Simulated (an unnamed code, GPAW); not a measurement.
**Energy-loss spectra of ZnCl2 (model structure) at finite momentum**

What would EELS show for ZnCl2 (model structure) at finite q? The structure is a model built here, which may or may not match a known phase. The cell is first relaxed with the unnamed code.

Main program and level: GPAW 26.7.0; DFT, LDA, plane-wave PAW (GPAW data sets), scalar-relativistic, RPA, finite momentum transfer.

Most raw output is cut from this account.

## Step 1: Starting point

The cell holds 3 atoms: 1 Zn and 2 Cl. Cell: a = 3.631 Å, b = 3.631 Å, c = 29.289 Å, α = 90.0°, β = 90.0°, γ = 60.0°. All Cd replaced by Zn in a single layer of CdCl2. Vacuum lies along c. The height across the vacuum is the one that the program set for its solve, not the one typed.

## Step 2: Relaxation

Spectra hang on bond lengths, so the cell is first brought to its minimum.

This step: DFT, LDA, plane-wave PAW, default files, scalar-relativistic, relaxation (unnamed code).

The input, input.yaml:

```yaml
crystal:
  lattice:
    - [3.630948274, 0.0, 0.0]
    - [1.815474137, 3.1444934452, 0.0]
    - [0.0, 0.0, 18.91]
  atoms:
    - { symbol: Zn, position: [0.6666666667, 0.6666666667, 0.5] }
    - { symbol: Cl, position: [0.0, 0.0, 0.5725656] }
    - { symbol: Cl, position: [0.3333333333, 0.3333333333, 0.4274344] }
  periodic: [true, true, false]
kpoints:
  mp_grid: { grid: [7, 7, 1] }
scf:
  occupations: { method: fermi_dirac, width: 0.05 }
hamiltonian:
  xc: lda
output:
  forces: true
  stress: true
  write_density: true
  write_potential: true
  elf: true
  volumetric_format: npy
relax:
  f_tol: 0.02
  max_steps: 50
  cell: {}
```

Run with:

```
$ dft run input.yaml --threads 1 --pin off --max-ram 4096MiB --backend cpu --events-out ev --progress --plain --runs-dir out
```

It took 14 s on 1 thread of Arm Neoverse V2, shared host; peak memory 0.43 GiB.

With the open boundary the program solves in a cell lengthened to 29.3 Å along the normal; volumes below are of that cell.

The steps of the relaxation:

| step | energy less that of the first step (eV) | largest force component (eV/Å) | volume (Å³) |
| --- | --- | --- | --- |
| 1 | 0.0000 | 0.6435 | 334.41 |
| 2 | -0.1115 | 0.0384 | 322.92 |
| 3 | -0.1410 | 0.1204 | 308.89 |
| 4 | -0.1439 | 0.0220 | 305.90 |
| 5 | -0.1439 | 0.0003 | 305.70 |
| 6* | -0.1430 | 0.0002 | 305.70 |

Relaxation steps marked * repeat the geometry before them on a plane-wave basis chosen anew for their cell, so energy and pressure can jump there.

The run keeps the 12 symmetry operations that it works with, so distortions that break them were not tested.

| cell as run | before | after | change |
| --- | --- | --- | --- |
| a (Å) | 3.631 | 3.472 | -4.4 % |
| b (Å) | 3.631 | 3.472 | -4.4 % |

The atoms that moved most (Å, along periodic axes as changes of fractional coordinates times the final cell, across vacuum about the mean position):

| atom | dx | dy | dz | length |
| --- | --- | --- | --- | --- |
| Cl3 | 0.000 | 0.000 | 0.024 | 0.024 |
| Cl2 | 0.000 | 0.000 | -0.024 | 0.024 |

The relaxed structure:

```xyz
3
Lattice="3.4716 0.0000 0.0000 1.7358 3.0065 0.0000 0.0000 0.0000 29.2889" Properties=species:S:1:pos:R:3
Zn    3.4716    2.0043    9.4550
Cl    0.0000    0.0000   10.8031
Cl    1.7358    1.0022    8.1069
```

The relaxation ends with a largest force component of 1.7e-4 eV/Å.

## Step 3: Ground state

The self-consistent density comes first; it also tells whether there is a gap, which decides the occupations and the need for a Drude term.

This step: DFT, LDA, plane-wave PAW (GPAW data sets), scalar-relativistic, ground state (GPAW 26.7.0).

The cell differs from the one that the last finished run ended in (c 29.289 → 18.910 Å).

The input, gs.py:

```python
from ase import Atoms
from ase.dft.bandgap import bandgap
from gpaw import GPAW, PW, FermiDirac

atoms = Atoms(['Zn', 'Cl', 'Cl'],
              cell=[[3.471600225304, 0.000000000029, 0.000000000000],
                    [1.735800112627, 3.006493986911, 0.000000000000],
                    [0.000000000000, 0.000000000000, 18.910000000000]],
              scaled_positions=[[0.666666666667, 0.666666666667, 0.500000000000],
                                [1.000000000000, 1.000000000000, 0.571288759800],
                                [0.333333333333, 0.333333333333, 0.428711240200]],
              pbc=[True, True, False])
atoms.calc = GPAW(mode=PW(450), xc='LDA', kpts={'size': (7, 7, 1), 'gamma': True},
                  occupations=FermiDirac(0.05), maxiter=150, txt='gs.txt')
print('energy (eV)', atoms.get_potential_energy())
print('Fermi level (eV)', atoms.calc.get_fermi_level())
print('valence electrons', atoms.calc.get_number_of_electrons())
print('gap (eV)', bandgap(atoms.calc, output=None)[0])
print('direct gap (eV)', bandgap(atoms.calc, direct=True, output=None)[0])
atoms.calc.write('gs.gpw')
```

Run with:

```
$ OMP_NUM_THREADS=1 python gs.py
```

Read-outs, printed or worked out from the files:

```
energy                 : -9.673 eV
Fermi energy           : -2.157 eV
gap on the k-mesh      : 4.653 eV
direct gap on the mesh : 4.653 eV
electrons              : 26
```

There is a gap, 4.65 eV on this mesh (points off the mesh can give less).

## Step 4: Bands for the response

At the fixed density, many empty bands are solved on the mesh of the response, since the spectrum sums over them.

This step: DFT, LDA, plane-wave PAW (GPAW data sets), scalar-relativistic, bands at fixed density (GPAW 26.7.0).

The input, nscf.py:

```python
from ase.dft.bandgap import bandgap
from gpaw import GPAW, FermiDirac

calc = GPAW('gs.gpw').fixed_density(kpts={'size': (24, 24, 1), 'gamma': True}, nbands=54, convergence={'bands': 48},
                                    occupations=FermiDirac(0.001), txt='nscf.txt')
print('gap (eV)', bandgap(calc, output=None)[0])
print('direct gap (eV)', bandgap(calc, direct=True, output=None)[0])
print('top band over the Fermi level (eV)', min(calc.get_eigenvalues(kpt=k)[47] for k in range(len(calc.get_ibz_k_points()))) - calc.get_fermi_level())
calc.write('full.gpw', mode='all')
```

Run with:

```
$ OMP_NUM_THREADS=1 python nscf.py
```

Read-outs, printed or worked out from the files:

- gap on the k-mesh: 4.584 eV

## Step 5: Loss at finite momentum

The inverse dielectric function at finite momentum is what electrons and inelastic X-rays measure.

This step: DFT, LDA, plane-wave PAW (GPAW data sets), scalar-relativistic, RPA, finite momentum transfer (GPAW 26.7.0).

The input, eels.py:

```python
import numpy as np
from gpaw.response.df import DielectricFunction

df = DielectricFunction('full.gpw', frequencies={'type': 'nonlinear', 'domega0': 0.03, 'omega2': 8},
                        ecut=80,
                        eta=0.15,
                        nbands=48,
                        truncation='2D',
                        txt='df.txt')
for i, q_c in enumerate([[0.0416666667, 0.0416666667, 0.0000000000], [0.0833333333, 0.0833333333, 0.0000000000], [0.2083333333, 0.2083333333, 0.0000000000], [0.3333333333, 0.3333333333, 0.0000000000], [0.5000000000, 0.5000000000, 0.0000000000]]):
    df.get_eels_spectrum(xc='RPA', q_c=np.array(q_c), filename=f'eels_{i}.csv')
```

Run with:

```
$ OMP_NUM_THREADS=1 python eels.py
```

Read-outs, printed or worked out from the files:

```
centre of weight of the strongest loss peak in the window : 11.66 eV
```

The loss function −Im 1/ε(q,E) has structure finer than the step of the table below, so its rows give means over 1 eV, whole bins alone (the curve runs from 0 to 18.2 eV). Peaks (eV: height): q = 0.09 Å⁻¹ 8.1: 0.811, 9.3: 0.797, 10.8: 0.933; q = 0.17 Å⁻¹ 14.1: 0.763; q = 0.44 Å⁻¹ 16.0: 0.492; q = 0.70 Å⁻¹ 16.7: 0.331; q = 1.04 Å⁻¹ 6.5: 0.0492, 16.5: 0.202.

The momentum lies along (0.87, 0.50, 0.00); shown as far as the bands summed reach, 18 eV; for a sheet the height is as the program scales it. Loss function −Im 1/ε(q,E) against energy loss; means over each step:

| energy loss (eV) | q = 0.09 Å⁻¹ | q = 0.17 Å⁻¹ | q = 0.44 Å⁻¹ | q = 0.70 Å⁻¹ | q = 1.04 Å⁻¹ |
| --- | --- | --- | --- | --- | --- |
| 1 | 0.00153 | 9.4e-4 | 4.7e-4 | 3.2e-4 | 2.3e-4 |
| 2 | 0.00334 | 0.00204 | 0.00100 | 6.9e-4 | 4.8e-4 |
| 3 | 0.00600 | 0.00358 | 0.00171 | 0.00118 | 8.3e-4 |
| 4 | 0.0115 | 0.00656 | 0.00294 | 0.00206 | 0.00152 |
| 5 | 0.0578 | 0.0282 | 0.00976 | 0.00718 | 0.00633 |
| 6 | 0.150 | 0.0801 | 0.0461 | 0.0381 | 0.0247 |
| 7 | 0.358 | 0.156 | 0.0554 | 0.0403 | 0.0298 |
| 8 | 0.728 | 0.366 | 0.122 | 0.0615 | 0.0341 |
| 9 | 0.738 | 0.418 | 0.170 | 0.0937 | 0.0582 |
| 10 | 0.689 | 0.430 | 0.183 | 0.112 | 0.0690 |
| 11 | 0.850 | 0.552 | 0.269 | 0.172 | 0.0922 |
| 12 | 0.860 | 0.595 | 0.266 | 0.165 | 0.113 |
| 13 | 0.829 | 0.637 | 0.279 | 0.177 | 0.129 |
| 14 | 0.791 | 0.724 | 0.362 | 0.238 | 0.162 |
| 15 | 0.664 | 0.689 | 0.397 | 0.257 | 0.179 |
| 16 | 0.543 | 0.649 | 0.471 | 0.297 | 0.190 |
| 17 | 0.425 | 0.526 | 0.473 | 0.323 | 0.192 |

## Step 6: Outcome

| Property | Result |
| --- | --- |
| centre of weight of the strongest loss peak in the window (loss at finite momentum, q = 0.09 per Å) | 11.7 eV |

What this shows: At q = 0.09 Å⁻¹ the loss function has distinct maxima near 8.1 eV, 10.8 eV, 11.8 eV and 12.7 eV. Heights and fine structure depend on the k-mesh and the broadening typed. The window ends at 18 eV, and stronger loss can lie above it. Excitons are missing, and the LDA gap shifts the onset of loss.

[Machine, clock and banner lines and Python warnings are left out of the logs.]

[Logs are printed without paths, hosts, clocks, repeated set-up lines and the standing remarks that a program may print on its own settings, such as how far it seeks lower states.]

[Hosts, paths, dates, database ids (printed as entryN), source tags and the programs' standing remarks are cut or masked in the printed files.]
